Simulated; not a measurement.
# vanadium_Mg (+2) in a 56-atom cell of LiMgVO4 (Cmcm)

One charge state (+2) of a antisite in LiMgVO4 (Cmcm), run in a cell of 56 host atoms with 1 Mg taken out and 1 V put in.

Method: plane-wave PAW DFT, PBEsol; relaxation and single points of a defect supercell at fixed charge in a uniform background.

## 1. Set-up

The cell holds 56 atoms: 8 Li, 7 Mg, 9 V and 32 O. Cell: a = 10.594 Å, b = 8.385 Å, c = 10.248 Å, α = 68.5°, β = 47.4°, γ = 64.1°. It derives from LiMgVO4 (space group Cmcm). Nearest the centre at fractional (0.250, 0.750, 0.750): V14 at 0.00 Å, O26 at 2.08 Å, O42 at 2.08 Å, O34 at 2.12 Å, O52 at 2.12 Å, O48 at 2.12 Å, O30 at 2.12 Å, Mg9 at 3.11 Å. The cell carries charge +2.

Screening for the image-charge correction: ε∞ = (3.63, 3.69, 3.60), ε0 = (12.15, 8.58, 7.38), from a response run on this crystal (DFPT, PBEsol) at that run's own cell.

The cell's shortest repeat is 8.4 Å.

Spin is on, and the cell's moment is fixed at 1 μB.

## 2. Relaxation, PBEsol

Each atom starts 0.05 Å or so off its site in a random direction: a symmetric start keeps its symmetry, and would miss off-centre moves and Jahn–Teller distortions. Forces are taken at one point at (¼, ¼, ¼). The cell holds 2 electrons fewer than the neutral one, with a uniform background that keeps it neutral on the whole. The electron count is odd, so at least one spin is unpaired; this run locks the moment at 1 μB.

The input, qp2_M1.relax/input.yaml:

```yaml
crystal:
  lattice:
    - [0.0, 8.5717248, 6.22503206]
    - [5.61714234, 0.0, 6.22503206]
    - [5.61714234, 8.5717248, 0.0]
  atoms:
    - { symbol: Li, position: [0.4561773, 0.2938227, 0.2061773] }
    - { symbol: Li, position: [0.4561773, 0.2938227, 0.7061773] }
    - { symbol: Li, position: [0.9561773, 0.7938227, 0.2061773] }
    - { symbol: Li, position: [0.9561773, 0.7938227, 0.7061773] }
    - { symbol: Li, position: [0.0438227, 0.2061773, 0.2938227] }
    - { symbol: Li, position: [0.0438227, 0.2061773, 0.7938227] }
    - { symbol: Li, position: [0.5438227, 0.7061773, 0.2938227] }
    - { symbol: Li, position: [0.5438227, 0.7061773, 0.7938227] }
    - { symbol: Mg, position: [0.0, 0.5, 0.0] }
    - { symbol: Mg, position: [0.0, 0.5, 0.5] }
    - { symbol: Mg, position: [0.5, 0.0, 0.0] }
    - { symbol: Mg, position: [0.5, 0.0, 0.5] }
    - { symbol: Mg, position: [0.25, 0.75, 0.25] }
    - { symbol: Mg, position: [0.25, 0.75, 0.75] }
    - { symbol: Mg, position: [0.75, 0.25, 0.25] }
    - { symbol: Mg, position: [0.75, 0.25, 0.75] }
    - { symbol: V, position: [0.30234376, 0.44765624, 0.05234376] }
    - { symbol: V, position: [0.30234376, 0.44765624, 0.55234376] }
    - { symbol: V, position: [0.80234376, 0.94765624, 0.05234376] }
    - { symbol: V, position: [0.80234376, 0.94765624, 0.55234376] }
    - { symbol: V, position: [0.19765624, 0.05234376, 0.44765624] }
    - { symbol: V, position: [0.19765624, 0.05234376, 0.94765624] }
    - { symbol: V, position: [0.69765624, 0.55234376, 0.44765624] }
    - { symbol: V, position: [0.69765624, 0.55234376, 0.94765624] }
    - { symbol: O, position: [0.35567399, 0.61446977, 0.38553023] }
    - { symbol: O, position: [0.35567399, 0.61446977, 0.88553023] }
    - { symbol: O, position: [0.85567399, 0.11446977, 0.38553023] }
    - { symbol: O, position: [0.85567399, 0.11446977, 0.88553023] }
    - { symbol: O, position: [0.25754378, 0.99245622, 0.26235582] }
    - { symbol: O, position: [0.25754378, 0.99245622, 0.76235582] }
    - { symbol: O, position: [0.75754378, 0.49245622, 0.26235582] }
    - { symbol: O, position: [0.75754378, 0.49245622, 0.76235582] }
    - { symbol: O, position: [0.24245622, 0.50754378, 0.23764418] }
    - { symbol: O, position: [0.24245622, 0.50754378, 0.73764418] }
    - { symbol: O, position: [0.74245622, 0.00754378, 0.23764418] }
    - { symbol: O, position: [0.74245622, 0.00754378, 0.73764418] }
    - { symbol: O, position: [0.36446977, 0.10567399, 0.39432601] }
    - { symbol: O, position: [0.36446977, 0.10567399, 0.89432601] }
    - { symbol: O, position: [0.86446977, 0.60567399, 0.39432601] }
    - { symbol: O, position: [0.86446977, 0.60567399, 0.89432601] }
    - { symbol: O, position: [0.14432601, 0.88553023, 0.11446977] }
    - { symbol: O, position: [0.14432601, 0.88553023, 0.61446977] }
    - { symbol: O, position: [0.64432601, 0.38553023, 0.11446977] }
    - { symbol: O, position: [0.64432601, 0.38553023, 0.61446977] }
    - { symbol: O, position: [0.48764418, 0.26235582, 0.49245622] }
    - { symbol: O, position: [0.48764418, 0.26235582, 0.99245622] }
    - { symbol: O, position: [0.98764418, 0.76235582, 0.49245622] }
    - { symbol: O, position: [0.98764418, 0.76235582, 0.99245622] }
    - { symbol: O, position: [0.01235582, 0.23764418, 0.00754378] }
    - { symbol: O, position: [0.01235582, 0.23764418, 0.50754378] }
    - { symbol: O, position: [0.51235582, 0.73764418, 0.00754378] }
    - { symbol: O, position: [0.51235582, 0.73764418, 0.50754378] }
    - { symbol: O, position: [0.13553023, 0.39432601, 0.10567399] }
    - { symbol: O, position: [0.13553023, 0.39432601, 0.60567399] }
    - { symbol: O, position: [0.63553023, 0.89432601, 0.10567399] }
    - { symbol: O, position: [0.63553023, 0.89432601, 0.60567399] }
  supercell: [1, 1, 1]
  defects: [{ substitution: { at: 13, symbol: V } }]
total_charge: 2
basis:
  ecutwfc: 420
  xc_grid: 2
hamiltonian:
  xc: pbesol
kpoints:
  mp_grid: { grid: [1, 1, 1], shift: [0.25, 0.25, 0.25] }
magnetization:
  spin_polarized: true
  initial_magnetization: 1
  spin_locking: { lock_magnetization: hard }
scf:
  occupations: { method: fixed }
  max_iter: 60
output:
  forces: true
  charged_corrections: { epsilon: [3.63, 3.69, 3.6], static_epsilon: [12.15, 8.58, 7.38] }
relax:
  f_tol: 0.02
  max_steps: 80
  random_displacement: { amplitude: 0.05, seed: 110 }
checkpoint:
  write: "../qp2_M1.relax.run"
  compress: false
  write_wavefunctions: true
  write_every: 100000
```

Run with:

```console
$ dft run input.yaml --threads 4 --pin off --max-ram 7536MiB --backend cpu --events-out ev --progress --plain --runs-dir out
```

Numbers of over 12 decimals in the logs are rounded to 6 here.

Output:

```text
[... repeated set-up lines and file paths are left out, and long positions are rounded to six places ...]
Engine: dft, aarch64-unknown-linux-gnu
Pseudopotentials: kind: paw
Pseudopotential: Li, paw, valence charge 3, recommended cutoff 420 eV (normal), Li.paw
Pseudopotential: Mg, paw, valence charge 10, recommended cutoff 420 eV (normal), Mg.paw
Pseudopotential: V, paw, valence charge 13, recommended cutoff 420 eV (normal), V.paw
Pseudopotential: O, paw, valence charge 6, recommended cutoff 420 eV (normal), O.paw
Functional definition: PBEsol
  exchange = pbesol_x
  correlation = pbesol_c
Crystal: 56 atoms, lattice volume = 599.453 Å³
Basis set: ecut = 420 eV, 11639 PW (Γ), exchange–correlation on 144×120×144 points (8 copies of the dense FFT grid, shifted against one another)
Bands: 257, of which v1, the nominal top of the filled ones, is band 201 counted from 1 (200 counted from 0)
Symmetry: 1 space group operations
k-points: 1
Non-local potential: Li, projectors of the file, l = 0: 3, l = 1: 2, l = 2: 1
Non-local potential: Mg, projectors of the file, l = 0: 3, l = 1: 2, l = 2: 1
Non-local potential: V, projectors of the file, l = 0: 3, l = 1: 2, l = 2: 3, l = 3: 1
Non-local potential: O, projectors of the file, l = 0: 2, l = 1: 2, l = 2: 1
PAW form: soft (Blöchl's): semilocal exchange-correlation on the pseudo side does not see the compensation charge
PAW frozen core: Mg, regenerated for the run's functional, and the local potential with it (the file was generated under x = pbe(κ = 0.804, μ = 0.219515), c = pbe(β = 0.066725))
PAW frozen core: V, regenerated for the run's functional, and the local potential with it (the file was generated under x = pbe(κ = 0.804, μ = 0.219515), c = pbe(β = 0.066725))
PAW frozen core: O, regenerated for the run's functional, and the local potential with it (the file was generated under x = pbe(κ = 0.804, μ = 0.219515), c = pbe(β = 0.066725))
PAW one-centre angular grid: Li, 110 points (default); XC on 64 Gauss nodes
PAW one-centre angular grid: Mg, 110 points (default); XC on 64 Gauss nodes
PAW one-centre angular grid: V, 590 points (default); XC on 64 Gauss nodes
PAW one-centre angular grid: O, 110 points (default); XC on 64 Gauss nodes
Initial density: superposition of atomic densities (chi_scale 0.1, normalization cell, long waves kept (reshape's long-wave potential 0.06 eV rms))
Starting moments: Σ|m| = 1 μB on 56 of 56 sites
Initial wavefunctions: pseudopotential atomic-orbital guess
Functional: x = pbesol(κ = 0.804, μ = 0.123457), c = pbesol(β = 0.046)
SCF iter   1: F=—  HF=-59007.847626 eV  |F-HF|=—  |Δ(HF+E_count)|=         —  Δρ=5.48e-2 (↑5.48e-2 ↓5.28e-2)  dr2=7.76e1  dr2_m=7.70e-1  M=1.000 μB ∫|m|=1.055 μB  β_m=0.30  ethr=3.10e-3  ⟨swp⟩=4.0  Hψ=1580  notcnv=0  defer=104
preconditioner: auto → Resta (q_TF=auto, 2.551 Å⁻¹)  ε∞=6.4  [insulator: Δε(μ)=0.092 eV  Ē_g=10.488 eV  n_scr=174 (ndim 8)  ℏωp=24.3 eV  f_vac=0.000  ε∞_Penn≈6.4]
spin=Collinear: Resta preconditioning applied to the charge; magnetization (m = ρ↑ − ρ↓) channel mixes plain (no charge-response kernel on spin).
SCF iter   2: F=—  HF=-58999.342601 eV  |F-HF|=—  |Δ(HF+E_count)|=    8.51e0  Δρ=3.25e-2 (↑3.14e-2 ↓3.25e-2)  dr2=2.00e1  dr2_m=4.88e-1  M=1.000 μB ∫|m|=1.070 μB  β_m=0.31  ethr=3.10e-3  ⟨swp⟩=2.0  Hψ=927  notcnv=0  defer=104
SCF iter   3: F=—  HF=-58996.978990 eV  |F-HF|=—  |Δ(HF+E_count)|=    2.36e0  Δρ=2.11e-2 (↑2.11e-2 ↓1.96e-2)  dr2=7.98e0  dr2_m=2.91e-1  M=1.000 μB ∫|m|=1.113 μB  β_m=0.46  ethr=3.10e-3  ⟨swp⟩=2.0  Hψ=612  notcnv=0  defer=104
SCF iter   4: F=—  HF=-58996.031928 eV  |F-HF|=—  |Δ(HF+E_count)|=   9.47e-1  Δρ=1.11e-2 (↑9.26e-3 ↓1.11e-2)  dr2=3.14e0  dr2_m=2.81e-2  M=1.000 μB ∫|m|=1.168 μB  β_m=0.44  ethr=1.99e-3  ⟨swp⟩=2.5  Hψ=931  notcnv=0  defer=105
SCF iter   5: F=—  HF=-58995.718460 eV  |F-HF|=—  |Δ(HF+E_count)|=   3.13e-1  Δρ=5.02e-3 (↑5.02e-3 ↓3.48e-3)  dr2=4.56e-1  dr2_m=1.33e-2  M=1.000 μB ∫|m|=1.354 μB  β_m=0.47  ethr=7.82e-4  ⟨swp⟩=3.0  Hψ=761  notcnv=0  defer=109
SCF iter   6: F=—  HF=-58995.726716 eV  |F-HF|=—  |Δ(HF+E_count)|=   8.26e-3  Δρ=1.88e-3 (↑1.64e-3 ↓1.88e-3)  dr2=7.89e-2  dr2_m=9.06e-4  M=1.000 μB ∫|m|=1.380 μB  β_m=0.54  ethr=1.14e-4  ⟨swp⟩=2.0  Hψ=637  notcnv=0  defer=109
SCF iter   7: F=—  HF=-58995.740452 eV  |F-HF|=—  |Δ(HF+E_count)|=   1.37e-2  Δρ=1.09e-3 (↑1.09e-3 ↓9.45e-4)  dr2=2.78e-2  dr2_m=4.98e-4  M=1.000 μB ∫|m|=1.435 μB  β_m=0.55  ethr=1.97e-5  ⟨swp⟩=2.0  Hψ=637  notcnv=0  defer=109
SCF iter   8: F=—  HF=-58995.744968 eV  |F-HF|=—  |Δ(HF+E_count)|=   4.52e-3  Δρ=6.64e-4 (↑6.64e-4 ↓6.18e-4)  dr2=1.04e-2  dr2_m=7.99e-5  M=1.000 μB ∫|m|=1.446 μB  β_m=0.50  ethr=6.93e-6  ⟨swp⟩=2.0  Hψ=607  notcnv=0  defer=109
SCF iter   9: F=—  HF=-58995.745474 eV  |F-HF|=—  |Δ(HF+E_count)|=   5.06e-4  Δρ=3.52e-4 (↑3.52e-4 ↓2.61e-4)  dr2=2.51e-3  dr2_m=4.66e-5  M=1.000 μB ∫|m|=1.460 μB  β_m=0.59  ethr=2.60e-6  ⟨swp⟩=2.0  Hψ=607  notcnv=0  defer=109
SCF iter  10: F=—  HF=-58995.746555 eV  |F-HF|=—  |Δ(HF+E_count)|=   1.08e-3  Δρ=1.38e-4 (↑1.38e-4 ↓1.25e-4)  dr2=4.22e-4  dr2_m=6.36e-6  M=1.000 μB ∫|m|=1.464 μB  β_m=0.56  ethr=6.26e-7  ⟨swp⟩=2.0  Hψ=615  notcnv=0  defer=109
SCF iter  11: F=—  HF=-58995.746594 eV  |F-HF|=—  |Δ(HF+E_count)|=   3.81e-5  Δρ=1.19e-4 (↑1.19e-4 ↓1.13e-4)  dr2=3.57e-4  dr2_m=4.02e-6  M=1.000 μB ∫|m|=1.467 μB  β_m=0.46  ethr=1.05e-7  ⟨swp⟩=2.0  Hψ=708  notcnv=0  defer=109
SCF iter  12: F=—  HF=-58995.746554 eV  |F-HF|=—  |Δ(HF+E_count)|=   3.95e-5  Δρ=5.52e-5 (↑5.52e-5 ↓2.95e-5)  dr2=3.05e-5  dr2_m=3.63e-6  M=1.000 μB ∫|m|=1.468 μB  β_m=0.68  ethr=8.91e-8  ⟨swp⟩=2.0  Hψ=600  notcnv=0  defer=109
SCF iter  13: F=—  HF=-58995.746568 eV  |F-HF|=—  |Δ(HF+E_count)|=   1.42e-5  Δρ=3.66e-5 (↑3.66e-5 ↓2.74e-5)  dr2=2.22e-5  dr2_m=8.47e-7  M=1.000 μB ∫|m|=1.468 μB  β_m=0.67  ethr=2.49e-9  ⟨swp⟩=3.5  Hψ=1311  notcnv=0
SCF iter  14: F=—  HF=-58995.746569 eV  |F-HF|=—  |Δ(HF+E_count)|=   9.00e-7  Δρ=2.94e-5 (↑2.94e-5 ↓2.36e-5)  dr2=1.75e-5  dr2_m=3.72e-7  M=1.000 μB ∫|m|=1.468 μB  β_m=0.58  ethr=5.53e-9  ⟨swp⟩=2.0  Hψ=738  notcnv=0  defer=109
SCF iter  15: F=-58995.746565 eV  HF=-58995.746568 eV  |F-HF|=2.23e-6  |Δ(HF+E_count)|=   1.43e-6  Δρ=1.41e-5 (↑1.41e-5 ↓9.61e-6)  dr2=3.07e-6  dr2_m=1.28e-7  M=1.000 μB ∫|m|=1.468 μB  ethr=2.49e-9  ⟨swp⟩=1.5  Hψ=1302  notcnv=0
SCF 1 converged in 15 iterations: F = -58995.746565 eV  dr2 = 3.07e-6
  greatest PAW one-centre occupation: 1.000 electrons in one spin orbital (limit 2), on the Mg atom at site 14 (counted from 0), in its partial waves of l = 0
[...]
relax step   6: F+E_penalty+E_count = -58998.13348514 eV  Δ(F+E_penalty+E_count) = -5.292e-2 eV  max|allowed force component| = 1.751e-1 eV/Å  Δτ_max = 0.1059 Å  (8 SCF iters, dr2 threshold 2.87e-5 eV, accepted)
relax step   7: F+E_penalty+E_count = -58998.14488048 eV  Δ(F+E_penalty+E_count) = -1.140e-2 eV  max|allowed force component| = 2.699e-2 eV/Å  Δτ_max = 0.0276 Å  (8 SCF iters, dr2 threshold 9.65e-6 eV, accepted)
SCF iter   1: F=—  HF=-58998.144615 eV  |F-HF|=—  |Δ(HF+E_count)|=         —  Δρ=2.34e-4 (↑2.34e-4 ↓2.13e-4)  dr2=9.87e-4  dr2_m=2.14e-5  M=1.000 μB ∫|m|=1.223 μB  β_m=0.30  ethr=2.52e-6  ⟨swp⟩=4.0  Hψ=917  notcnv=0  defer=109
SCF iter   2: F=—  HF=-58998.144501 eV  |F-HF|=—  |Δ(HF+E_count)|=   1.14e-4  Δρ=1.47e-4 (↑1.47e-4 ↓1.23e-4)  dr2=2.50e-4  dr2_m=1.38e-5  M=1.000 μB ∫|m|=1.222 μB  β_m=0.39  ethr=2.46e-7  ⟨swp⟩=1.0  Hψ=536  notcnv=0  defer=105
SCF iter   3: F=—  HF=-58998.144498 eV  |F-HF|=—  |Δ(HF+E_count)|=   2.72e-6  Δρ=9.46e-5 (↑9.46e-5 ↓7.59e-5)  dr2=1.23e-4  dr2_m=6.64e-6  M=1.000 μB ∫|m|=1.222 μB  β_m=0.50  ethr=6.24e-8  ⟨swp⟩=2.0  Hψ=615  notcnv=0  defer=104
SCF iter   4: F=—  HF=-58998.144521 eV  |F-HF|=—  |Δ(HF+E_count)|=   2.29e-5  Δρ=5.17e-5 (↑5.17e-5 ↓3.59e-5)  dr2=3.97e-5  dr2_m=2.29e-6  M=1.000 μB ∫|m|=1.222 μB  β_m=0.47  ethr=3.07e-8  ⟨swp⟩=2.0  Hψ=777  notcnv=0  defer=103
SCF iter   5: F=—  HF=-58998.145333 eV  |F-HF|=—  |Δ(HF+E_count)|=   8.12e-4  Δρ=2.32e-5 (↑2.32e-5 ↓1.37e-5)  dr2=3.37e-6  dr2_m=6.18e-7  M=1.000 μB ∫|m|=1.222 μB  β_m=0.74  ethr=9.91e-9  ⟨swp⟩=2.0  Hψ=777  notcnv=0  defer=103
SCF iter   6: F=—  HF=-58998.145335 eV  |F-HF|=—  |Δ(HF+E_count)|=   1.66e-6  Δρ=1.39e-5 (↑1.39e-5 ↓1.32e-5)  dr2=4.66e-6  dr2_m=1.97e-8  M=1.000 μB ∫|m|=1.222 μB  β_m=0.74  ethr=8.41e-10  ⟨swp⟩=2.0  Hψ=792  notcnv=0  defer=103
SCF iter   7: F=—  HF=-58998.145334 eV  |F-HF|=—  |Δ(HF+E_count)|=   4.06e-7  Δρ=7.22e-6 (↑7.22e-6 ↓6.89e-6)  dr2=1.25e-6  dr2_m=5.83e-9  M=1.000 μB ∫|m|=1.222 μB  β_m=0.62  ethr=8.41e-10  ⟨swp⟩=2.0  Hψ=754  notcnv=0  defer=103
SCF iter   8: F=—  HF=-58998.145334 eV  |F-HF|=—  |Δ(HF+E_count)|=   1.29e-7  Δρ=2.14e-6 (↑2.14e-6 ↓1.99e-6)  dr2=1.03e-7  dr2_m=7.37e-10  M=1.000 μB ∫|m|=1.222 μB  β_m=0.59  ethr=3.11e-10  ⟨swp⟩=2.0  Hψ=718  notcnv=0  defer=103
SCF iter   9: F=-58998.145334 eV  HF=-58998.145334 eV  |F-HF|=4.95e-9  |Δ(HF+E_count)|=   5.92e-9  Δρ=7.84e-7 (↑7.84e-7 ↓6.27e-7)  dr2=1.68e-8  dr2_m=3.56e-10  M=1.000 μB ∫|m|=1.222 μB  ethr=2.49e-11  ⟨swp⟩=3.0  Hψ=1250  notcnv=0
SCF 8 converged in 9 iterations: F = -58998.145334 eV  dr2 = 1.68e-8
relax step   8: F+E_penalty+E_count = -58998.14533400 eV  Δ(F+E_penalty+E_count) = -4.535e-4 eV  max|allowed force component| = 1.444e-2 eV/Å  Δτ_max = 0.0084 Å  (9 SCF iters, accepted)
NSCF: frozen V_eff on 1 k-points
the band table was solved once a step of the walk had ended and its energy, with any forces and stress, was formed, with the checks that follow a solve (2113 applications of the Hamiltonian). They found nothing against the state; [...]
SCF converged after 9 iterations
Stability checked in part: among states of this total moment the steps that led to this state did not find it unstable. No probe was made; neither looks for a lower state of another moment (fixed_total_moment; see scf.lower_state_search)
Magnetization: 1.0000 μB (201.0000 up, 200.0000 down)
Absolute magnetization: 1.2256 μB (∫|ρ↑−ρ↓|, with the PAW one-centre terms)
Spin contamination: 0.0081 ħ² per cell (⟨S²⟩ above its minimum at these occupations)
Per-site moments (μB) at R_I (Å): [(-4.849744052883109e-6, 0.792313), (2.024922098988127e-5, 0.790435), (1.5724484082395006e-5, 0.790243), [... 53 left out ...]
Free energy (F): -58998.145334 eV
Harris-Foulkes:  -58998.145334 eV  (|F-HF|=4.95e-9)
Internal energy: -58998.145334 eV  (E = F + TS)
E sigma→0 (E₀):  -58998.145334 eV
Fermi energy:    7.064651 (↑ 7.064651, ↓ 5.328940) eV
--- Per-component energies (eV) ---
  E_band       = -5752.801298
  E_kinetic    = 9315.302635
  E_local      = -36059.599229  (includes V_loc(G=0)·N_el)
  E_nonlocal   = 1502.656111
  E_hartree    = 13736.015363
  E_xc         = -3771.365933
  E_vxc        = -4831.003491  (∫ρ·V_xc dr)
  E_paw        = -16748.083395  (= ΣΔE_a)
  E_vpaw       = -3152.267820  (= ΣTr[D̂ρ^β])
  E_aug_tail   = 0.081004  (compensation charges beyond the density's cutoff)
  E_ewald      = -26976.040251
  E_core_change = 2.888361  (= ΣΔE_core)
  E_smearing   = -0.000000  (= −TS)
  E_closure    = -0.000000  (closes the sum)
  E_deformation_potential = 31.777115  (in the stress; not in F)
  Σ components = -58998.145334   (vs F -58998.145334, Δ=0.00e0)
--- Forces (eV/Å), atoms counted from 1 ---
  atom   1  Li    -0.00133723     0.00451024     0.00153129
  atom   2  Li     0.00035008     0.00051704     0.00255273
  [... 5 atoms left out ...]
  atom   8  Li    -0.00101555    -0.00209692     0.00417483
  atom   9  Mg    -0.00043986    -0.00070843     0.00131955
  [... 2 atoms left out ...]
  atom  12  Mg    -0.00170495    -0.00169700     0.00045680
  [... 1 atom left out ...]
  atom  14  V     -0.00172393    -0.00046958    -0.00236699
  [... 11 atoms left out ...]
  atom  26  O      0.00180086    -0.01321914     0.00913899
  [... 3 atoms left out ...]
  atom  30  O      0.01036561    -0.00019440     0.00770536
  [... 3 atoms left out ...]
  atom  34  O     -0.00991161     0.00134253    -0.00600378
  [... 7 atoms left out ...]
  atom  42  O     -0.00042541     0.01443763    -0.00799034
  [... 5 atoms left out ...]
  atom  48  O      0.00337794    -0.00158919    -0.00305410
  [... 3 atoms left out ...]
  atom  52  O     -0.00235589    -0.00078458     0.00400288
  [... 4 atoms left out ...]
  max |Σ_I F_I| component: 7.83e-6 eV/Å
--- Charged-cell corrections in eV (Makov–Payne, q = +2.000 e, ε = [12.150, 8.580, 7.380]) ---
  F (periodic)     = -58998.145334  (uncorrected; the corrections below are reported, never added to it)
  E_corr1          = +1.066977  (monopole, q²α_M/2ε̄L, of the cell on which ε is isotropic)
  F Makov-Payne    = -58997.078357  (F + E_corr1; no measured alignment; for a localised charge, not one spread in a band: unchecked)
  no potential alignment in this run, which stands beside a crystal: run the host's input off dft write-host-input, and read the two finished runs by dft place-levels (neither reads a slab, a wire or a sheet, whose cell leaves a vacuum)
--- Band table (eV) ---
  k-point 0 ↑: bands = ["-66.5354", "-66.5351", "-66.4122", "-66.4121", [... 249 left out ...] "15.0699", "15.0979", "15.1588", "15.2469"]
  k-point 0 ↓: bands = ["-66.5350", "-66.5347", "-66.4122", "-66.4121", [... 249 left out ...] "15.0736", "15.1048", "15.1645", "15.2492"]
--- Relaxed structure (8 steps of the walk, 8 accepted, 0 SCFs on fresh bases) ---
  F+E_penalty+E_count = -58998.14533400 eV   max|allowed force component| = 1.444e-2 eV/Å
  atoms:
    - { symbol: Li, position: [0.456362, 0.297937, 0.202252] }
    - { symbol: Li, position: [0.472448, 0.275708, 0.698558] }
    [... 5 atoms left out ...]
    - { symbol: Li, position: [0.543962, 0.708962, 0.792690] }
    - { symbol: Mg, position: [-0.002001, 0.500182, 0.000547] }
    [... 2 atoms left out ...]
    - { symbol: Mg, position: [0.501557, 0.000325, 0.500035] }
    [... 1 atom left out ...]
    - { symbol: V, position: [0.249781, 0.750282, 0.750258] }
    [... 11 atoms left out ...]
    - { symbol: O, position: [0.344292, 0.625139, 0.875426] }
    [... 3 atoms left out ...]
    - { symbol: O, position: [0.256230, 0.974467, 0.765192] }
    [... 3 atoms left out ...]
    - { symbol: O, position: [0.243304, 0.526016, 0.735357] }
    [... 7 atoms left out ...]
    - { symbol: O, position: [0.155267, 0.875296, 0.625116] }
    [... 5 atoms left out ...]
    - { symbol: O, position: [1.004294, 0.765113, 0.974234] }
    [... 3 atoms left out ...]
    - { symbol: O, position: [0.495275, 0.735365, 0.526392] }
    [... 4 atoms left out ...]
```

Wall time 2 min (4 threads of Arm Neoverse V2, shared host); peak memory 2 GiB.

The steps of the relaxation:

| step | energy less that of the first step (eV) | largest force component (eV/Å) |
| --- | --- | --- |
| 1 | 0.0000 | 3.9496 |
| 2 | -1.7539 | 1.9207 |
| 3 | -2.2993 | 0.4511 |
| 4 | -2.3338 | 0.2446 |
| 5 | -2.3340 | 0.3122 |
| 6 | -2.3869 | 0.1751 |
| 7 | -2.3983 | 0.0270 |
| 8 | -2.3988 | 0.0144 |

The atoms that moved most (Å, from the sites as typed, ahead of the random displacement, the mean shift of all atoms taken out):

```csv
atom,dx,dy,dz,length
O42,-0.001,0.185,0.004,0.185
O26,0.000,-0.185,-0.005,0.185
Li6,0.149,-0.074,0.012,0.167
Li2,-0.147,0.074,-0.012,0.165
O52,0.090,0.015,-0.121,0.151
O48,-0.090,-0.014,0.121,0.151
O30,-0.088,0.013,-0.120,0.150
O34,0.088,-0.013,0.120,0.149
```

The largest force component ends at 0.0144 eV/Å, within the tolerance of 0.02 eV/Å. The energy fell by 2.40 eV, counted from the randomly displaced start.

Neighbours of V14 at the end:

```csv
atom,distance (Å)
O42,1.892
O26,1.893
O52,1.973
O48,1.974
O30,1.975
O34,1.975
Mg12,3.124
Mg9,3.124
```

(Continued in part 2 of 2.)

[Logs are printed without paths, hosts, clocks, repeated set-up lines and the standing remarks that a program may print on its own settings, such as how far it seeks lower states.]

[Hosts, paths, dates, database ids (printed as entryN), source tags and the programs' standing remarks are cut or masked in the printed files.]

[A defect's name tells the site on which it was built; relaxed atoms can leave that site.]

[For some hosts the program warned that the k-mesh of the response run may be too coarse for force constants and the static dielectric constant; such warnings are not shown here.]
